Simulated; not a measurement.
Entries from a set of simulations; values are calculated unless marked as measured.

## BiTeI (P3m1): from the cell to its phonons

Symmetry: P3m1, No. 156, trigonal system. The conventional cell has a = 4.336 Å, b = 4.336 Å, c = 6.878 Å, α = 90.00°, β = 90.00°, γ = 120.00°. Nearest to Bi lie 3 Te at 3.03 Å and 3 I at 3.25 Å. Te has 3 Bi at 3.03 Å nearest. I has 3 Bi at 3.25 Å nearest. Farther neighbours and most contacts between anions are not listed.

| Property | Result |
| --- | --- |
| method | DFT PBEsol, scalar-relativistic, plane waves, PAW |
| program | unnamed code |
| settings of one run | cutoff 420 eV, 9×9×4 k-mesh, fixed occupations |
| cost | 3 runs, 94 s in all on 8 threads of Arm Neoverse N1, shared host (the runs of this entry) |
| notes | Spin-orbit coupling is left out, which can matter for the heavy elements here. These are harmonic frequencies at zero temperature: anharmonic shifts, linewidths and thermal expansion are left out. |
| space group after relaxation (within 0.01 Å) | P3m1 |
| volume per atom | 37.3 Å³ |
| gap on the k-mesh | 1.15 eV |
| highest optical mode at the zone centre (no LO-TO term) | 150 cm⁻¹ |
| lowest optical zone-centre mode | 64.1 cm⁻¹ |
| imaginary modes at Γ (the only wavevector solved) | none |

The structure is stable against zone-centre distortions, since no mode there is imaginary; other wavevectors were not solved, so zone-boundary instabilities are untested. Without the field, the optical modes at Γ span 64 to 150 cm⁻¹.

[Hosts, paths, dates, database ids (printed as entryN), source tags and the programs' standing remarks are cut or masked in the printed files.]
